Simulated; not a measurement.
# Optical spectrum of MnI2 (model structure), level by level

Settings are changed, step by step, from a base run on MnI2 (model structure). The cell was made here by substitution or stacking, whether or not such a phase is known.

Method: DFT, PBE+U, plane-wave PAW, default files, scalar-relativistic, independent-particle optical response without local fields.

This is a report of a sequence of runs, with most program output left out.

### 1. The starting structure

The cell holds 3 atoms: 2 I and 1 Mn. Cell: a = 4.224 Å, b = 4.224 Å, c = 30.361 Å, α = 90.0°, β = 90.0°, γ = 60.0°. All Br replaced by I in a single layer of MnBr2. Vacuum lies along c. The height across the vacuum is the one that the program set for its solve, not the one typed.

### 2. Relaxation

Spectra hang on bond lengths, so the cell is first brought to its minimum.

This step: DFT, PBE+U, plane-wave PAW, default files, scalar-relativistic, relaxation.

File input.yaml:

```yaml
crystal:
  lattice:
    - [4.22412558, 0.0, 0.0]
    - [2.11206278, 3.65820006, 0.0]
    - [0.0, 0.0, 19.00877751]
  atoms:
    - { symbol: I, position: [0.66666667, 0.66666667, 0.41371666] }
    - { symbol: I, position: [0.33333333, 0.33333333, 0.58628334] }
    - { symbol: Mn, position: [0.0, 0.0, 0.5], spin: 4.0 }
  periodic: [true, true, false]
magnetization:
  spin_polarized: true
kpoints:
  mp_grid: { grid: [7, 7, 1] }
scf:
  occupations: { method: fermi_dirac, width: 0.05 }
hamiltonian:
  xc: pbe
  pseudopotentials: { kind: paw }
  hubbard: [{ species: Mn, l: d, u_eff: 3.9 }]
output:
  forces: true
  stress: true
relax:
  f_tol: 0.02
  max_steps: 50
  cell: {}
```

Command:

```
> dft run input.yaml --threads 4 --pin off --max-ram 8192MiB --backend cpu --events-out ev --progress --plain --runs-dir out
```

It took 27 s on 4 threads of Intel Xeon Platinum 8259CL at 2.50GHz (Skylake/Cascade Lake), shared host; peak memory 1.1 GiB.

With the open boundary the program solves in a cell lengthened to 30.4 Å along the normal; volumes below are of that cell.

The steps of the relaxation:

| step | energy less that of the first step (eV) | largest force component (eV/Å) | volume (Å³) |
| --- | --- | --- | --- |
| 1 | 0.0000 | 0.1555 | 469.15 |
| 2 | -0.0021 | 0.1149 | 467.08 |
| 3 | -0.0050 | 0.0017 | 468.30 |
| 4* | -0.0049 | 0.0019 | 468.30 |
| 4* | -0.0049 | 0.0019 | 468.30 |

Relaxation steps marked * repeat the geometry before them on a plane-wave basis chosen anew for their cell, so energy and pressure can jump there.

Forces are held to the 12 operations that the run works with; a distortion that breaks them can't arise in this run.

| cell as run | before | after | change |
| --- | --- | --- | --- |
| a (Å) | 4.224 | 4.220 | -0.1 % |
| b (Å) | 4.224 | 4.220 | -0.1 % |

The atoms that moved most (Å, along periodic axes as changes of fractional coordinates times the final cell, across vacuum about the mean position):

| atom | dx | dy | dz | length |
| --- | --- | --- | --- | --- |
| I1 | 0.000 | 0.000 | -0.034 | 0.034 |
| I2 | 0.000 | 0.000 | 0.034 | 0.034 |

Final coordinates:

```xyz
3
Lattice="4.2203 0.0000 0.0000 2.1101 3.6549 0.0000 0.0000 0.0000 30.3606" Properties=species:S:1:pos:R:3
I     4.2203    2.4366    7.8304
I     2.1101    1.2183   11.1784
Mn    0.0000    0.0000    9.5044
```

The relaxation ends with a largest force component of 0.0019 eV/Å.

### 3. Spectrum

The spectrum is a sum over vertical transitions between filled and empty bands at the fixed density, so many empty bands are needed.

This step: DFT, PBE+U, plane-wave PAW, default files, scalar-relativistic, independent-particle optical response without local fields.

input.yaml, the sections that differ from step 2:

```yaml
crystal:
  lattice:
    - [4.2202805976, 5.8e-09, 0.0]
    - [2.1101402938, 3.6548702115, 0.0]
    - [0.0, 0.0, 18.35]
  atoms:
    - { symbol: I, position: [0.6666666667, 0.6666666667, 0.4087722305] }
    - { symbol: I, position: [0.3333333333, 0.3333333333, 0.5912277695] }
    - { symbol: Mn, position: [0.0, 0.0, 0.5], spin: 4.0 }
scf:
  occupations: { method: gaussian, width: 0.02 }
output:
  optics:
    e_range: [0, 15]
    de: 0.05
    sigma: 0.1
    nscf_kmesh: { grid: [15, 15, 1] }
    bands: { spectra_wanted_up_to: 15 }
# magnetization, kpoints, hamiltonian: as in step 2
# relax: removed
```

Run time: 83 s. Hardware: 4 threads; peak memory 1.9 GiB.

This step gave:

```
magnetization                                         : 5 μB
absolute magnetization                                : 5.004 μB
site moments                                          : 0.04035, 0.04035, 4.661 μB
static polarisability along x                         : 2.393 Å
onset (0.5 % absorbance, or the direct gap if higher) : 3.526 eV
strongest absorbance peak                             : 6.573 eV
peak absorbance                                       : 17.94 %
least direct gap on the mesh                          : 3.221 eV
bands summed                                          : 82
spectra valid up to                                   : 20.03 eV
program's estimate of the k-sum error in Im epsilon   : 0.07 %
electrons in the f-sum                                : 23.74
```

The absorbance of the free sheet, E ∥ x or y has structure finer than the step of the table below, so its rows give means over 0.5 eV, whole bins alone (the curve runs from 0 to 15 eV). Peaks (eV: height): 4.85: 13.8, 5.25: 16.0, 6.55: 17.9, 7.45: 13.0, 8.65: 13.5.

Absorbance of the free sheet, E ∥ x or y against photon energy; means over each step:

photon energy (eV), absorbance of the free sheet, E ∥ x or y (%) and a bar:
```
      2.5        0.0 
      3.0        0.0 
      3.5        1.0 ##
      4.0        4.5 ########
      4.5       11.6 ######################
      5.0       13.2 #########################
      5.5       12.2 #######################
      6.0       12.6 #######################
      6.5       16.2 ##############################
      7.0       11.2 #####################
      7.5       12.4 #######################
      8.0       11.0 ####################
      8.5       13.1 ########################
      9.0       10.6 ####################
      9.5        8.9 #################
     10.0        7.4 ##############
     10.5        7.6 ##############
     11.0        6.6 ############
     11.5        5.6 ##########
     12.0        4.4 ########
     12.5        4.0 #######
     13.0        3.7 #######
     13.5        3.6 #######
     14.0        3.4 ######
     14.5        2.9 #####
```

### 4. Settings drawn wide

A setting or two is moved away from the usual value to see whether the spectrum cares.

Changes to input.yaml since step 3:

```diff
@@ -9,2 +9,3 @@
     - { symbol: Mn, position: [0.0, 0.0, 0.5], spin: 4.0 }
+  symmetry: { detect: false }
 magnetization:
@@ -15,2 +16,3 @@
   occupations: { method: gaussian, width: 0.02 }
+  lower_state_search: light
 hamiltonian:
```

Run time: 7.7 min. Hardware: 4 threads; peak memory 4.9 GiB.

The run was cut off at the time limit after its SCF cycle had converged; no result of it is taken.

The program's message: “Error: SIGTERM received: cancelled by the caller after 89 completed k-points of the optical sum inside the mesh's cells, in an analysis behind the self-consistent cycle: that cycle's result was report …”

### 5. Uniaxial strain, x -2.0 %

Deforming the cell changes overlaps and with them gaps and oscillator strengths.

input.yaml, the sections that differ from step 4:

```yaml
crystal:
  lattice:
    - [4.1358749856, 5.8e-09, 0.0]
    - [2.0679374879, 3.6548702115, 0.0]
    - [0.0, 0.0, 18.35]
  atoms:
    - { symbol: I, position: [0.6666666667, 0.6666666667, 0.4087722305] }
    - { symbol: I, position: [0.3333333333, 0.3333333333, 0.5912277695] }
    - { symbol: Mn, position: [0.0, 0.0, 0.5], spin: 4.0 }
scf:
  occupations: { method: gaussian, width: 0.02 }
output:
  optics:
    e_range: [0, 15]
    de: 0.05
    sigma: 0.1
    nscf_kmesh: { grid: [14, 14, 1] }
    bands: { spectra_wanted_up_to: 15 }
# magnetization, kpoints, hamiltonian: as in step 4
```

It took 2.9 min on 4 threads; peak memory 3 GiB.

This step gave:

- absolute magnetization: 5.003 μB
- site moments: 0.04343, 0.04343, 4.641 μB
- static polarisability along x: 2.423 Å
- onset (0.5 % absorbance, or the direct gap if higher): 3.492 eV
- strongest absorbance peak: 6.565 eV
- peak absorbance: 19.12 %
- least direct gap on the mesh: 3.211 eV
- spectra valid up to: 20.14 eV
- program's estimate of the k-sum error in Im epsilon: 0.08 %
- electrons in the f-sum: 23.94

The atoms keep their fractional positions in the strained cell; they aren't relaxed.

The static polarisability goes from 2.39 to 2.42 Å, the least direct gap goes from 3.22 to 3.21 eV, the onset goes from 3.53 to 3.49 eV and the strongest peak stays at 6.57 eV, at 2.1 times the base run's time.

### 6. One more variant

In this try the input is made faulty on purpose, to show what that does.

File input.yaml:

```yaml
crystal:
  lattice:
    - [4.2202805976, 5.8e-09, 0.0]
    - [2.1101402938, 3.6548702115, 0.0]
    - [0.0, 0.0, 18.35]
  atoms:
    - { symbol: I, position: [0.6666666667, 0.6666666667, 0.4087722305] }
    - { symbol: I, position: [0.3333333333, 0.3333333333, 0.5912277695] }
    - { symbol: Mn, position: [0.0, 0.0, 0.5], spin: 4.0 }
magnetization:
  spin_polarized: true
  spin_orbit: true
kpoints:
  mp_grid: { grid: [7, 7, 1] }
scf:
  occupations: { method: gaussian, width: 0.02 }
  max_iter: 60
hamiltonian:
  xc: pbe
  pseudopotentials: { kind: nc }
  hubbard: [{ species: Mn, l: d, u_eff: 3.9 }]
output:
  optics:
    e_range: [0, 15]
    de: 0.05
    sigma: 0.1
    nscf_kmesh: { grid: [15, 15, 1] }
    bands: { spectra_wanted_up_to: 15 }
```

The job ended after 0.03 s (4 threads; peak memory 0.042 GiB).

The run ended with an error.

The program's message: “Error: 2 input errors — fix all and re-run”

The change that led to it: magnetization and hamiltonian.pseudopotentials = {"kind": "nc"}.

The cure is to go back to the base run's input.

### 7. Spin-orbit coupling

Spin-orbit coupling splits p, d and f bands, most on heavy atoms, and doubles the states to solve for.

This step: DFT, PBE+U, plane-wave PAW, default files, with spin-orbit coupling, independent-particle optical response without local fields.

input.yaml, the sections that differ from step 6:

```yaml
crystal:
  lattice:
    - [4.2202805976, 5.8e-09, 0.0]
    - [2.1101402938, 3.6548702115, 0.0]
    - [0.0, 0.0, 18.35]
  atoms:
    - { symbol: I, position: [0.6666666667, 0.6666666667, 0.4087722305] }
    - { symbol: I, position: [0.3333333333, 0.3333333333, 0.5912277695] }
    - { symbol: Mn, position: [0.0, 0.0, 0.5], spin: 4.0, spin_axis: [0.0, 0.0, 1.0] }
magnetization:
  noncollinear: true
  spin_orbit: true
scf:
  occupations: { method: gaussian, width: 0.02 }
hamiltonian:
  xc: pbe
  pseudopotentials: { kind: paw_fr }
  hubbard: [{ species: Mn, l: d, u_eff: 3.9 }]
# kpoints, output: as in step 6
```

It took 7 min on 4 threads; peak memory 3.5 GiB.

Numbers from this step:

| Quantity | Value |
| --- | --- |
| magnetization | 4.997 μB |
| absolute magnetization | 5.002 μB |
| onset (0.5 % absorbance, or the direct gap if higher) | 3.247 eV |
| strongest absorbance peak | 6.576 eV |
| peak absorbance | 16.56 % |
| least direct gap on the mesh | 2.888 eV |
| bands summed | 161 |
| spectra valid up to | 19.66 eV |
| program's estimate of the k-sum error in Im epsilon | 0.05 % |
| electrons in the f-sum | 23.48 |

The absorbance of the free sheet has structure finer than the step of the table below, so its rows give means over 0.5 eV, whole bins alone (the curve runs from 0 to 15 eV). Peaks (eV: height): base run 4.85: 13.8, 5.25: 16.0, 6.55: 17.9, 7.45: 13.0, 8.65: 13.5; spin-orbit coupling 5.20: 15.7, 6.60: 16.5.

The runs together. Absorbance of the free sheet against photon energy; means over each step:

| photon energy (eV) | base run (%) | spin-orbit coupling (%) |
| --- | --- | --- |
| 2.5 | 0 | 0 |
| 3.0 | 0.00352 | 0.0646 |
| 3.5 | 1.05 | 2.63 |
| 4.0 | 4.46 | 5.42 |
| 4.5 | 11.6 | 10.1 |
| 5.0 | 13.2 | 13.0 |
| 5.5 | 12.2 | 12.7 |
| 6.0 | 12.6 | 11.9 |
| 6.5 | 16.2 | 15.0 |
| 7.0 | 11.2 | 12.0 |
| 7.5 | 12.4 | 11.9 |
| 8.0 | 11.0 | 11.8 |
| 8.5 | 13.1 | 11.8 |
| 9.0 | 10.6 | 10.9 |
| 9.5 | 8.95 | 8.41 |
| 10.0 | 7.37 | 7.87 |
| 10.5 | 7.63 | 7.48 |
| 11.0 | 6.58 | 6.91 |
| 11.5 | 5.58 | 5.51 |
| 12.0 | 4.42 | 4.68 |
| 12.5 | 4.00 | 4.09 |
| 13.0 | 3.67 | 3.69 |
| 13.5 | 3.59 | 3.50 |
| 14.0 | 3.43 | 3.38 |
| 14.5 | 2.92 | 3.08 |

The static polarisability goes from 2.39 to 2.42 Å, the least direct gap goes from 3.22 to 2.89 eV, the onset goes from 3.53 to 3.25 eV and the strongest peak hardly moves (6.573 to 6.576 eV), at 5.1 times the base run's time.

### 8. Line width, 0.2 eV

Only the lines' width or shape changes, not the transitions.

This step: DFT, PBE+U, plane-wave PAW, default files, scalar-relativistic, independent-particle optical response without local fields.

File input.yaml:

```yaml
crystal:
  lattice:
    - [4.2202805976, 5.8e-09, 0.0]
    - [2.1101402938, 3.6548702115, 0.0]
    - [0.0, 0.0, 18.35]
  atoms:
    - { symbol: I, position: [0.6666666667, 0.6666666667, 0.4087722305] }
    - { symbol: I, position: [0.3333333333, 0.3333333333, 0.5912277695] }
    - { symbol: Mn, position: [0.0, 0.0, 0.5], spin: 4.0 }
magnetization:
  spin_polarized: true
kpoints:
  mp_grid: { grid: [7, 7, 1] }
scf:
  occupations: { method: gaussian, width: 0.02 }
hamiltonian:
  xc: pbe
  pseudopotentials: { kind: paw }
  hubbard: [{ species: Mn, l: d, u_eff: 3.9 }]
output:
  optics:
    e_range: [0, 15]
    de: 0.05
    sigma: 0.2
    nscf_kmesh: { grid: [15, 15, 1] }
    bands: { spectra_wanted_up_to: 15 }
```

Elapsed: 75 s, on 4 threads; peak memory 1.9 GiB.

Read-outs, printed or worked out from the files:

```
magnetization                                         : 5 μB
absolute magnetization                                : 5.004 μB
site moments                                          : 0.04035, 0.04035, 4.661 μB
static polarisability along x                         : 2.394 Å
onset (0.5 % absorbance, or the direct gap if higher) : 3.446 eV
strongest absorbance peak                             : 6.527 eV
peak absorbance                                       : 16.58 %
least direct gap on the mesh                          : 3.221 eV
bands summed                                          : 84
spectra valid up to                                   : 19.78 eV
program's estimate of the k-sum error in Im epsilon   : 0.65 %
electrons in the f-sum                                : 24.08
```

The absorbance of the free sheet has structure finer than the step of the table below, so its rows give means over 0.5 eV, whole bins alone (the curve runs from 0 to 15 eV). Peaks (eV: height): base run 4.85: 13.8, 5.25: 16.0, 6.55: 17.9, 7.45: 13.0, 8.65: 13.5; line width, 0.2 eV 5.25: 14.3, 6.55: 16.5, 8.55: 13.2.

The runs together. The absorbance of the free sheet by photon energy; means over each step:

| photon energy (eV) | base run (%) | line width, 0.2 eV (%) |
| --- | --- | --- |
| 2.5 | 0 | 0 |
| 3.0 | 0.00352 | 0.0112 |
| 3.5 | 1.05 | 1.19 |
| 4.0 | 4.46 | 4.80 |
| 4.5 | 11.6 | 11.2 |
| 5.0 | 13.2 | 13.2 |
| 5.5 | 12.2 | 12.2 |
| 6.0 | 12.6 | 12.6 |
| 6.5 | 16.2 | 15.7 |
| 7.0 | 11.2 | 11.7 |
| 7.5 | 12.4 | 12.3 |
| 8.0 | 11.0 | 11.2 |
| 8.5 | 13.1 | 12.8 |
| 9.0 | 10.6 | 10.7 |
| 9.5 | 8.95 | 8.94 |
| 10.0 | 7.37 | 7.46 |
| 10.5 | 7.63 | 7.55 |
| 11.0 | 6.58 | 6.62 |
| 11.5 | 5.58 | 5.59 |
| 12.0 | 4.42 | 4.45 |
| 12.5 | 4.00 | 3.99 |
| 13.0 | 3.67 | 3.69 |
| 13.5 | 3.59 | 3.57 |
| 14.0 | 3.43 | 3.40 |
| 14.5 | 2.92 | 2.98 |

The static polarisability stays at 2.39 Å, the least direct gap stays at 3.22 eV, the onset goes from 3.53 to 3.45 eV and the strongest peak goes from 6.57 to 6.53 eV, at about the same cost.

### 9. Cost and result

Missteps, static runs and runs along another axis are left out of this table.

Times are for 4 threads of Intel Xeon Platinum 8259CL at 2.50GHz (Skylake/Cascade Lake), shared host. Results by setting:

| no. | run | least direct gap on the mesh (eV) | onset (0.5 % absorbance, or the direct gap if higher) (eV) | static polarisability along x (Å) | strongest absorbance peak (eV) | time | memory (GiB) |
| --- | --- | --- | --- | --- | --- | --- | --- |
| 1 | spectrum | 3.221 | 3.526 | 2.393 | 6.573 | 83 s | 1.9 |
| 2 | uniaxial strain, x -2.0 % | 3.211 | 3.492 | 2.423 | 6.565 | 2.9 min | 3.0 |
| 3 | spin-orbit coupling | 2.888 | 3.247 | 2.423 | 6.576 | 7 min | 3.5 |
| 4 | line width, 0.2 eV | 3.221 | 3.446 | 2.394 | 6.527 | 75 s | 1.9 |

### 10. What came out

```json
{"static polarisability along x": "2.39 Å", "onset (0.5 % absorbance, or the direct gap if higher)": "3.53 eV", "strongest absorbance peak": "6.57 eV", "peak absorbance": "17.9 %"}
```

What this shows: The static polarisability, missteps apart, moves most in “spin-orbit coupling” (+1 %) and “uniaxial strain, x -2.0 %” (+1 %). It changes by under 1 % in “line width, 0.2 eV”. In the base run the highest peak of the absorbance is 17.9 % of normally incident light, at 6.57 eV (E ∥ x, up to 15 eV). Across the runs of step 9 the least direct gap on the mesh runs from 2.89 eV (spin-orbit coupling) to 3.22 eV (spectrum), while the wall time spans a factor of 5.6. Excitons and phonon-assisted transitions are missing, and so are local fields. In the base run ε includes the program's bounded estimate of what the bands above those summed add. Spin-orbit coupling is left out of the base run although heavy atoms are present. The magnetic state comes from one start and need not be the lowest. In the base run the cell is 18.4 Å high, and the in-plane polarisability is (ε − 1) times that height over 4π; a run in another cell uses its own height. Besides steps told in other documents, this task had 1 step that ran out of time; those not told in a step above aren't shown.

[Logs are printed without paths, hosts, clocks, repeated set-up lines and the standing remarks that a program may print on its own settings, such as how far it seeks lower states.]

[Hosts, paths, dates, database ids (printed as entryN), source tags and the programs' standing remarks are cut or masked in the printed files.]
